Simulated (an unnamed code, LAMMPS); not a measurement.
# An extra electron or hole in a frame of liquid methanol from 298 K (96 atoms)

Aim: add and remove one electron in a frame of liquid methanol from 298 K (96 atoms), with atoms held and relaxed, and read trapping energy and localisation.

Main program and level: unnamed code; Kohn-Sham DFT, PBE+D4, PAW (set soft_2), plane waves.

**1. Set-up**

The cell holds 96 atoms: 16 C, 16 O and 64 H. Cell: a = 10.248 Å, b = 10.248 Å, c = 10.248 Å, α = 90.0°, β = 90.0°, γ = 90.0°. 16 methanol placed at random, at 0.791 g/cm³; overlaps pushed apart, then 10 ps at 398 K with MMFF94 bonds, angles, torsions, charges and radii (Halgren, J. Comput. Chem. 17, 490 (1996)) in harmonic and 12-6 forms. Snapshot after 20 ps at 298 K and fixed volume.

Limits known from the start: The network of contacts between molecules at the start is that of the classical potential that made the cell, and needn't be the one that DFT or experiment would give. The Brillouin zone is sampled at Γ only, in a cell whose shortest periodic width is 10 Å. The liquid is relaxed first, so the results are those of a frozen frame at zero temperature.

**2. Single point at the start**

A single point comes first, to see the forces before anything moves.

input.yaml

```yaml
crystal:
  lattice:
    - [10.24796, 0.0, 0.0]
    - [0.0, 10.24796, 0.0]
    - [0.0, 0.0, 10.24796]
  atoms:
    - { symbol: C, position: [0.70336, 0.40581, 0.89541] }
    - { symbol: O, position: [0.58226, 0.45427, 0.93674] }
    - { symbol: H, position: [0.71414, 0.30155, 0.91732] }
    - { symbol: H, position: [0.78153, 0.45715, 0.9451] }
    - { symbol: H, position: [0.71574, 0.40322, 0.79008] }
    - { symbol: H, position: [0.59046, 0.48727, 0.02728] }
    - { symbol: C, position: [0.54642, 0.65617, 0.72995] }
    - { symbol: O, position: [0.53325, 0.71747, 0.84821] }
    - { symbol: H, position: [0.50196, 0.71098, 0.64735] }
    - { symbol: H, position: [0.49131, 0.56314, 0.73584] }
    - { symbol: H, position: [0.6455, 0.63356, 0.71186] }
    - { symbol: H, position: [0.52784, 0.64677, 0.9131] }
    - { symbol: C, position: [0.09381, 0.50254, 0.00883] }
    - { symbol: O, position: [0.07752, 0.43129, 0.13141] }
    - { symbol: H, position: [0.18107, 0.57205, 0.02626] }
    - { symbol: H, position: [0.01096, 0.56685, 0.98066] }
    - { symbol: H, position: [0.12124, 0.42595, 0.94181] }
    - { symbol: H, position: [0.01714, 0.48747, 0.1773] }
    - { symbol: C, position: [0.0589, 0.02353, 0.91255] }
    - { symbol: O, position: [0.11296, 0.93828, 0.81557] }
    - { symbol: H, position: [0.09537, 0.99892, 0.00457] }
    - { symbol: H, position: [0.95462, 0.00524, 0.8968] }
    - { symbol: H, position: [0.09086, 0.12142, 0.88592] }
    - { symbol: H, position: [0.19247, 0.98644, 0.78902] }
    - { symbol: C, position: [0.26504, 0.93154, 0.55464] }
    - { symbol: O, position: [0.3348, 0.87006, 0.4434] }
    - { symbol: H, position: [0.1696, 0.88717, 0.57113] }
    - { symbol: H, position: [0.24562, 0.03575, 0.52086] }
    - { symbol: H, position: [0.32496, 0.92569, 0.63805] }
    - { symbol: H, position: [0.4271, 0.89972, 0.44674] }
    - { symbol: C, position: [0.24759, 0.19664, 0.14604] }
    - { symbol: O, position: [0.27953, 0.31185, 0.21625] }
    - { symbol: H, position: [0.31694, 0.11491, 0.14396] }
    - { symbol: H, position: [0.22227, 0.22451, 0.04527] }
    - { symbol: H, position: [0.16016, 0.16037, 0.2061] }
    - { symbol: H, position: [0.21149, 0.37599, 0.2058] }
    - { symbol: C, position: [0.91082, 0.80175, 0.63523] }
    - { symbol: O, position: [0.01978, 0.73769, 0.69408] }
    - { symbol: H, position: [0.83437, 0.73127, 0.61888] }
    - { symbol: H, position: [0.94939, 0.83532, 0.54283] }
    - { symbol: H, position: [0.90086, 0.88609, 0.69325] }
    - { symbol: H, position: [0.07398, 0.80705, 0.73915] }
    - { symbol: C, position: [0.56623, 0.12424, 0.43572] }
    - { symbol: O, position: [0.5932, 0.99009, 0.42315] }
    - { symbol: H, position: [0.46022, 0.14634, 0.44535] }
    - { symbol: H, position: [0.59897, 0.16896, 0.34347] }
    - { symbol: H, position: [0.61372, 0.15506, 0.5216] }
    - { symbol: H, position: [0.68466, 0.98988, 0.39402] }
    - { symbol: C, position: [0.82812, 0.12795, 0.20554] }
    - { symbol: O, position: [0.83172, 0.05867, 0.32564] }
    - { symbol: H, position: [0.80738, 0.23105, 0.22886] }
    - { symbol: H, position: [0.74971, 0.08384, 0.14732] }
    - { symbol: H, position: [0.91949, 0.12063, 0.16053] }
    - { symbol: H, position: [0.89212, 0.11041, 0.37951] }
    - { symbol: C, position: [0.14828, 0.50614, 0.53438] }
    - { symbol: O, position: [0.01532, 0.50686, 0.57056] }
    - { symbol: H, position: [0.1431, 0.47476, 0.4358] }
    - { symbol: H, position: [0.19342, 0.4372, 0.59732] }
    - { symbol: H, position: [0.19051, 0.60426, 0.54346] }
    - { symbol: H, position: [0.01145, 0.59244, 0.61782] }
    - { symbol: C, position: [0.91423, 0.67557, 0.2949] }
    - { symbol: O, position: [0.88125, 0.5951, 0.18826] }
    - { symbol: H, position: [0.9941, 0.63665, 0.35134] }
    - { symbol: H, position: [0.82277, 0.68811, 0.35236] }
    - { symbol: H, position: [0.94519, 0.77364, 0.26239] }
    - { symbol: H, position: [0.79666, 0.61964, 0.14712] }
    - { symbol: C, position: [0.54051, 0.71143, 0.18983] }
    - { symbol: O, position: [0.63765, 0.6225, 0.14607] }
    - { symbol: H, position: [0.54743, 0.79575, 0.12052] }
    - { symbol: H, position: [0.55234, 0.75007, 0.28884] }
    - { symbol: H, position: [0.43957, 0.68075, 0.17539] }
    - { symbol: H, position: [0.63496, 0.55344, 0.21332] }
    - { symbol: C, position: [0.64052, 0.98117, 0.86257] }
    - { symbol: O, position: [0.51073, 0.96284, 0.81388] }
    - { symbol: H, position: [0.64152, 0.9683, 0.96695] }
    - { symbol: H, position: [0.67565, 0.08004, 0.84048] }
    - { symbol: H, position: [0.7081, 0.9073, 0.80938] }
    - { symbol: H, position: [0.49564, 0.87149, 0.83535] }
    [... 12 atom lines left out ...]
    - { symbol: C, position: [0.37727, 0.26199, 0.77146] }
    - { symbol: O, position: [0.30344, 0.14641, 0.76396] }
    - { symbol: H, position: [0.4675, 0.24345, 0.71805] }
    - { symbol: H, position: [0.40942, 0.27794, 0.87756] }
    - { symbol: H, position: [0.31426, 0.34201, 0.7394] }
    - { symbol: H, position: [0.37318, 0.07848, 0.76374] }
kpoints:
  mp_grid: { grid: [1, 1, 1] }
hamiltonian:
  xc: pbe
  dispersion: d4
scf:
  occupations: { method: gaussian, width: 0.05 }
output:
  forces: true
```

Started as:

```sh
$ dft run input.yaml --threads 4 --pin off --max-ram 8192MiB --backend cpu --events-out ev --progress --plain --runs-dir out
```

Numbers of over 12 decimals in the logs are rounded to 6 here.

What it wrote:

```text
[...]
Pseudopotentials: kind: paw
Pseudopotential: C, paw, valence charge 4, recommended cutoff 420 eV (normal), C.paw
Pseudopotential: O, paw, valence charge 6, recommended cutoff 420 eV (normal), O.paw
Pseudopotential: H, paw, valence charge 1, recommended cutoff 420 eV (normal), H.paw
[... 5 lines on functional and potentials left out ...]
Crystal: 96 atoms, lattice volume = 1076.248 Å³
Basis set: ecut = 420 eV, 21079 PW (Γ), exchange–correlation on 144×144×144 points (8 copies of the dense FFT grid, shifted against one another)
Bands: 208, of which v1, the nominal top of the filled ones, is band 112 counted from 1 (111 counted from 0)
Symmetry: 1 space group operations
Space group: P1 (ITA 1), of the structure as read, at distance tolerance 1.0e-4 Å
k-points: 1
[... 7 lines on functional and potentials left out ...]
Initial density: superposition of atomic densities (neutral atoms: chi_scale 0, normalization atom), corrected by the library's trained network
Initial wavefunctions: pseudopotential atomic-orbital guess
[...]
SCF iter   1: F=—  HF=-14113.923472 eV  |F-HF|=—  |Δ(HF+E_count)|=         —  Δρ=4.30e-3  dr2=2.44e-1  ethr=1.77e-3  ⟨swp⟩=6.0  Hψ=985  notcnv=0  defer=31
preconditioner: auto → Resta (q_TF=auto, 2.100 Å⁻¹)  ε∞=2.1  [insulator: Δε(μ)=4.729 eV  Ē_g=15.999 eV  σ=0.050 eV  W_gap=1.00  n_scr=170 (ndim 8)  ℏωp=16.7 eV  f_vac=0.306  D(μ)=0.00/eV (n_scr^D=0)  ε∞_Penn≈2.1]
SCF iter   2: F=—  HF=-14113.868985 eV  |F-HF|=—  |Δ(HF+E_count)|=   5.45e-2  Δρ=2.16e-3  dr2=4.48e-2  ethr=1.09e-4  ⟨swp⟩=3.0  Hψ=360  notcnv=0  defer=88
SCF iter   3: F=—  HF=-14113.866325 eV  |F-HF|=—  |Δ(HF+E_count)|=   2.66e-3  Δρ=8.49e-4  dr2=1.13e-2  ethr=2.00e-5  ⟨swp⟩=2.0  Hψ=233  notcnv=0  defer=10
automatic band count: iteration 3 solves 130 bands in place of 208: the levels show a gap, and the empty bands left out lie too high to hold charge; the band table lists the bands solved (type scf.n_extra_bands for more)
SCF iter   4: F=—  HF=-14113.865940 eV  |F-HF|=—  |Δ(HF+E_count)|=   3.85e-4  Δρ=2.47e-4  dr2=9.16e-4  ethr=5.04e-6  ⟨swp⟩=2.0  Hψ=233  notcnv=0  defer=10
SCF iter   5: F=—  HF=-14113.865870 eV  |F-HF|=—  |Δ(HF+E_count)|=   7.03e-5  Δρ=1.07e-4  dr2=1.25e-4  ethr=4.09e-7  ⟨swp⟩=2.0  Hψ=225  notcnv=0  defer=10
SCF iter   6: F=—  HF=-14113.865835 eV  |F-HF|=—  |Δ(HF+E_count)|=   3.44e-5  Δρ=4.72e-5  dr2=1.91e-5  ethr=5.58e-8  ⟨swp⟩=2.0  Hψ=231  notcnv=0  defer=10
SCF iter   7: F=—  HF=-14113.866673 eV  |F-HF|=—  |Δ(HF+E_count)|=   8.37e-4  Δρ=1.56e-5  dr2=2.21e-6  ethr=8.51e-9  ⟨swp⟩=3.0  Hψ=290  notcnv=0  defer=10
SCF iter   8: F=—  HF=-14113.866672 eV  |F-HF|=—  |Δ(HF+E_count)|=   6.18e-7  Δρ=3.75e-6  dr2=1.65e-7  ethr=9.86e-10  ⟨swp⟩=3.0  Hψ=218  notcnv=0  defer=10
SCF iter   9: F=-14113.866672 eV  HF=-14113.866672 eV  |F-HF|=4.13e-8  |Δ(HF+E_count)|=   4.15e-8  Δρ=2.31e-6  dr2=4.87e-8  ethr=4.46e-11  ⟨swp⟩=5.0  Hψ=514  notcnv=0
SCF 1 converged in 9 iterations: F = -14113.866672 eV  dr2 = 4.87e-8
[...]
SCF converged after 9 iterations
Free energy (F): -14113.866672 eV
Harris-Foulkes:  -14113.866672 eV  (|F-HF|=4.13e-8)
Internal energy: -14113.866672 eV  (E = F + TS)
E sigma→0 (E₀):  -14113.866672 eV
Fermi energy:    0.288612 eV
--- Per-component energies (eV) ---
[...]
Σ components = -14113.866672   (vs F -14113.866672, Δ=0.00e0)
--- Forces (eV/Å), atoms counted from 1 ---
  atom   1  C      0.42094634    -0.87153118     0.42523381
  atom   2  O     -0.94658688     0.40277845     0.36967364
  atom   3  H     -0.03743737    -0.31731084     0.52987255
  atom   4  H      0.59354809     0.21638567    -0.18122883
[...]
atom  96  H     -0.55356635     0.17352132     0.26557678
  max |Σ_I F_I| component: 7.53e-5 eV/Å
```

The job ended after 6.5 s (4 threads of Arm Neoverse V1, shared host; peak memory 0.94 GiB; 25 s of CPU time).

The column dr2 measures how far the density is from self-consistency, as an energy; F and HF (Harris–Foulkes) agree once it is small.

The r.m.s. force at the start is 0.82 eV/Å.

**3. Relaxation**

The atoms are relaxed in the fixed cell, aiming at the force tolerance of the input.

input.yaml

```yaml
crystal:
  lattice:
    - [10.24796, 0.0, 0.0]
    - [0.0, 10.24796, 0.0]
    - [0.0, 0.0, 10.24796]
  atoms:
    [... the 96 atom lines of step 2 ...]
kpoints:
  mp_grid: { grid: [1, 1, 1] }
hamiltonian:
  xc: pbe
  dispersion: d4
scf:
  occupations: { method: gaussian, width: 0.05 }
output:
  forces: true
relax:
  f_tol: 0.06
  max_steps: 150
```

What it wrote:

```text
[...]
Crystal: 96 atoms, lattice volume = 1076.248 Å³
Basis set: ecut = 420 eV, 21079 PW (Γ), exchange–correlation on 144×144×144 points (8 copies of the dense FFT grid, shifted against one another)
Bands: 208, of which v1, the nominal top of the filled ones, is band 112 counted from 1 (111 counted from 0)
Symmetry: 1 space group operations
[...]
k-points: 1
[...]
SCF iter   1: F=—  HF=-14113.923472 eV  |F-HF|=—  |Δ(HF+E_count)|=         —  Δρ=4.30e-3  dr2=2.44e-1  ethr=1.77e-3  ⟨swp⟩=6.0  Hψ=985  notcnv=0  defer=31
[...]
SCF iter   5: F=—  HF=-14113.866709 eV  |F-HF|=—  |Δ(HF+E_count)|=   6.62e-5  Δρ=1.04e-4  dr2=1.20e-4  ethr=4.08e-7  ⟨swp⟩=2.0  Hψ=225  notcnv=0  defer=88
SCF iter   6: F=-14113.866663 eV  HF=-14113.866678 eV  |F-HF|=1.49e-5  |Δ(HF+E_count)|=   3.13e-5  Δρ=4.78e-5  dr2=1.98e-5  ethr=4.02e-8  ⟨swp⟩=3.0  Hψ=600  notcnv=0
SCF 1 converged in 6 iterations: F = -14113.866663 eV  dr2 = 1.98e-5
[...]
relax step   1: F+E_penalty+E_count = -14113.86666306 eV  Δ(F+E_penalty+E_count) = +0.000e0 eV  max|allowed force component| = 3.360e0 eV/Å  Δτ_max = 0.0000 Å  (6 SCF iters, dr2 threshold 9.00e-5 eV, accepted)
[...]
relax step   2: F+E_penalty+E_count = -14116.79107066 eV  Δ(F+E_penalty+E_count) = -2.924e0 eV  max|allowed force component| = 1.380e0 eV/Å  Δτ_max = 0.1941 Å  (6 SCF iters, dr2 threshold 1.00e-4 eV, accepted)
[...]
relax step   3: F+E_penalty+E_count = -14117.48009141 eV  Δ(F+E_penalty+E_count) = -6.890e-1 eV  max|allowed force component| = 3.558e-1 eV/Å  Δτ_max = 0.1910 Å  (6 SCF iters, dr2 threshold 1.00e-4 eV, accepted)
relax step   4: F+E_penalty+E_count = -14117.86895710 eV  Δ(F+E_penalty+E_count) = -3.889e-1 eV  max|allowed force component| = 3.359e-1 eV/Å  Δτ_max = 0.1905 Å  (8 SCF iters, dr2 threshold 8.42e-6 eV, accepted)
relax step   5: F+E_penalty+E_count = -14118.12410652 eV  Δ(F+E_penalty+E_count) = -2.551e-1 eV  max|allowed force component| = 2.253e-1 eV/Å  Δτ_max = 0.2000 Å  (8 SCF iters, dr2 threshold 7.50e-6 eV, accepted)
relax step   6: F+E_penalty+E_count = -14118.28448411 eV  Δ(F+E_penalty+E_count) = -1.604e-1 eV  max|allowed force component| = 3.443e-1 eV/Å  Δτ_max = 0.1950 Å  (7 SCF iters, dr2 threshold 2.28e-5 eV, accepted)
relax step   7: F+E_penalty+E_count = -14118.37579091 eV  Δ(F+E_penalty+E_count) = -9.131e-2 eV  max|allowed force component| = 3.916e-1 eV/Å  Δτ_max = 0.1976 Å  (6 SCF iters, dr2 threshold 5.33e-5 eV, accepted)
relax step   8: F+E_penalty+E_count = -14118.46230434 eV  Δ(F+E_penalty+E_count) = -8.651e-2 eV  max|allowed force component| = 3.448e-1 eV/Å  Δτ_max = 0.1970 Å  (6 SCF iters, dr2 threshold 1.00e-4 eV, accepted)
relax step   9: F+E_penalty+E_count = -14118.53555862 eV  Δ(F+E_penalty+E_count) = -7.325e-2 eV  max|allowed force component| = 2.532e-1 eV/Å  Δτ_max = 0.1956 Å  (6 SCF iters, dr2 threshold 9.22e-5 eV, accepted)
relax step  10: F+E_penalty+E_count = -14118.59416856 eV  Δ(F+E_penalty+E_count) = -5.861e-2 eV  max|allowed force component| = 2.892e-1 eV/Å  Δτ_max = 0.1951 Å  (6 SCF iters, dr2 threshold 3.46e-5 eV, accepted)
relax step  11: F+E_penalty+E_count = -14118.63814374 eV  Δ(F+E_penalty+E_count) = -4.398e-2 eV  max|allowed force component| = 3.778e-1 eV/Å  Δτ_max = 0.1952 Å  (6 SCF iters, dr2 threshold 4.51e-5 eV, accepted)
relax step  12: F+E_penalty+E_count = -14118.67194714 eV  Δ(F+E_penalty+E_count) = -3.380e-2 eV  max|allowed force component| = 4.880e-1 eV/Å  Δτ_max = 0.1964 Å  (6 SCF iters, dr2 threshold 1.00e-4 eV, accepted)
relax step  13: F+E_penalty+E_count = -14118.71449787 eV  Δ(F+E_penalty+E_count) = -4.255e-2 eV  max|allowed force component| = 4.245e-1 eV/Å  Δτ_max = 0.1525 Å  (5 SCF iters, dr2 threshold 1.00e-4 eV, accepted)
relax step  14: F+E_penalty+E_count = -14118.76049366 eV  Δ(F+E_penalty+E_count) = -4.600e-2 eV  max|allowed force component| = 3.235e-1 eV/Å  Δτ_max = 0.1569 Å  (6 SCF iters, dr2 threshold 1.00e-4 eV, accepted)
relax step  15: F+E_penalty+E_count = -14118.79627824 eV  Δ(F+E_penalty+E_count) = -3.578e-2 eV  max|allowed force component| = 3.401e-1 eV/Å  Δτ_max = 0.1951 Å  (6 SCF iters, dr2 threshold 6.08e-5 eV, accepted)
relax step  16: F+E_penalty+E_count = -14118.82332395 eV  Δ(F+E_penalty+E_count) = -2.705e-2 eV  max|allowed force component| = 2.436e-1 eV/Å  Δτ_max = 0.1012 Å  (5 SCF iters, dr2 threshold 6.72e-5 eV, accepted)
relax step  17: F+E_penalty+E_count = -14118.85414050 eV  Δ(F+E_penalty+E_count) = -3.082e-2 eV  max|allowed force component| = 1.290e-1 eV/Å  Δτ_max = 0.1889 Å  (6 SCF iters, dr2 threshold 3.04e-5 eV, accepted)
[...]
relax step  18: F+E_penalty+E_count = -14118.86947648 eV  Δ(F+E_penalty+E_count) = -1.534e-2 eV  max|allowed force component| = 1.717e-1 eV/Å  Δτ_max = 0.1948 Å  (8 SCF iters, dr2 threshold 4.67e-6 eV, accepted)
relax step  19: F+E_penalty+E_count = -14118.87888672 eV  Δ(F+E_penalty+E_count) = -9.410e-3 eV  max|allowed force component| = 1.720e-1 eV/Å  Δτ_max = 0.0931 Å  (6 SCF iters, dr2 threshold 8.26e-6 eV, accepted)
relax step  20: F+E_penalty+E_count = -14118.88960771 eV  Δ(F+E_penalty+E_count) = -1.072e-2 eV  max|allowed force component| = 1.793e-1 eV/Å  Δτ_max = 0.0916 Å  (5 SCF iters, dr2 threshold 2.96e-5 eV, accepted)
relax step  21: F+E_penalty+E_count = -14118.89708544 eV  Δ(F+E_penalty+E_count) = -7.478e-3 eV  max|allowed force component| = 1.362e-1 eV/Å  Δτ_max = 0.0865 Å  (6 SCF iters, dr2 threshold 3.21e-5 eV, accepted)
relax step  22: F+E_penalty+E_count = -14118.90236941 eV  Δ(F+E_penalty+E_count) = -5.284e-3 eV  max|allowed force component| = 2.281e-1 eV/Å  Δτ_max = 0.1104 Å  (6 SCF iters, dr2 threshold 1.07e-5 eV, accepted)
relax step  23: F+E_penalty+E_count = -14118.90770504 eV  Δ(F+E_penalty+E_count) = -5.336e-3 eV  max|allowed force component| = 1.615e-1 eV/Å  Δτ_max = 0.0668 Å  (5 SCF iters, dr2 threshold 3.00e-5 eV, accepted)
relax step  24: F+E_penalty+E_count = -14118.91542548 eV  Δ(F+E_penalty+E_count) = -7.720e-3 eV  max|allowed force component| = 1.084e-1 eV/Å  Δτ_max = 0.1372 Å  (6 SCF iters, dr2 threshold 1.31e-5 eV, accepted)
relax step  25: F+E_penalty+E_count = -14118.91912974 eV  Δ(F+E_penalty+E_count) = -3.704e-3 eV  max|allowed force component| = 2.255e-1 eV/Å  Δτ_max = 0.1945 Å  (6 SCF iters, dr2 threshold 5.29e-6 eV, accepted)
relax step  26: F+E_penalty+E_count = -14118.92312803 eV  Δ(F+E_penalty+E_count) = -3.998e-3 eV  max|allowed force component| = 1.241e-1 eV/Å  Δτ_max = 0.0403 Å  (4 SCF iters, dr2 threshold 2.29e-5 eV, accepted)
relax step  27: F+E_penalty+E_count = -14118.92580615 eV  Δ(F+E_penalty+E_count) = -2.678e-3 eV  max|allowed force component| = 4.441e-2 eV/Å  Δτ_max = 0.0582 Å  (6 SCF iters, dr2 threshold 4.67e-6 eV, accepted)
relax step  28: F+E_penalty+E_count = -14118.92580634 eV  Δ(F+E_penalty+E_count) = -1.876e-7 eV  max|allowed force component| = 4.410e-2 eV/Å  Δτ_max = 0.0000 Å  (3 SCF iters, accepted)
relax step  29: F+E_penalty+E_count = -14118.92784994 eV  Δ(F+E_penalty+E_count) = -2.044e-3 eV  max|allowed force component| = 3.411e-2 eV/Å  Δτ_max = 0.0668 Å  (8 SCF iters, accepted)
relax step  30: F+E_penalty+E_count = -14118.92746193 eV  Δ(F+E_penalty+E_count) = +3.880e-4 eV  max|allowed force component| = 1.784e-1 eV/Å  Δτ_max = 0.1714 Å  (9 SCF iters, rejected (line search))
relax step  31: F+E_penalty+E_count = -14118.93003979 eV  Δ(F+E_penalty+E_count) = -2.190e-3 eV  max|allowed force component| = 3.814e-2 eV/Å  Δτ_max = 0.0835 Å  (8 SCF iters, accepted)
relax step  32: F+E_penalty+E_count = -14118.93070574 eV  Δ(F+E_penalty+E_count) = -6.659e-4 eV  max|allowed force component| = 9.508e-2 eV/Å  Δτ_max = 0.0827 Å  (8 SCF iters, accepted)
relax step  33: F+E_penalty+E_count = -14118.93164343 eV  Δ(F+E_penalty+E_count) = -9.377e-4 eV  max|allowed force component| = 4.982e-2 eV/Å  Δτ_max = 0.0095 Å  (4 SCF iters, dr2 threshold 9.04e-6 eV, accepted)
[...]
relax step  34: F+E_penalty+E_count = -14118.93164432 eV  Δ(F+E_penalty+E_count) = -8.935e-7 eV  max|allowed force component| = 4.979e-2 eV/Å  Δτ_max = 0.0000 Å  (3 SCF iters, accepted)
SCF converged after 3 iterations
Free energy (F): -14118.931644 eV
[...]
Internal energy: -14118.931644 eV  (E = F + TS)
E sigma→0 (E₀):  -14118.931644 eV
Fermi energy:    0.263576 eV
[...]
Σ components = -14118.931644   (vs F -14118.931644, Δ=0.00e0)
--- Forces (eV/Å), atoms counted from 1 ---
  atom   1  C     -0.00626512     0.00363073     0.00235220
  atom   2  O      0.00956726    -0.00346894    -0.00354452
  atom   3  H     -0.00148525     0.00041132    -0.00103998
  atom   4  H     -0.00219929    -0.00310815     0.00033083
[...]
atom  96  H     -0.00107244     0.00145426    -0.00014698
  max |Σ_I F_I| component: 2.56e-4 eV/Å
--- Relaxed structure (34 steps of the walk, 33 accepted, 0 SCFs on fresh bases) ---
  F+E_penalty+E_count = -14118.93164432 eV   max|allowed force component| = 4.979e-2 eV/Å
  atoms:
    - { symbol: C, position: [0.735600, 0.456749, 0.837648] }
    - { symbol: O, position: [0.614656, 0.497620, 0.895259] }
    - { symbol: H, position: [0.782457, 0.380394, 0.897009] }
    - { symbol: H, position: [0.804198, 0.538759, 0.825898] }
[...]
- { symbol: H, position: [0.373154, 0.015851, 0.842762] }
```

It took 3.2 min on 4 threads; peak memory 0.94 GiB.

The relaxation converged after 34 steps, 5.06 eV below its start, with a largest force component of 0.050 eV/Å.

(Continued in part 2 of 4.)

[Logs are printed without paths, hosts, clocks, repeated set-up lines and the standing remarks that a program may print on its own settings, such as how far it seeks lower states.]

[Hosts, paths, dates, database ids (printed as entryN), source tags and the programs' standing remarks are cut or masked in the printed files.]

[The MMFF94 radii named for the starting cell were scaled by 0.96; in molecules described by MMFF94, hydrogen bound to N, O or S took a small fixed 12-6 site in their place.]
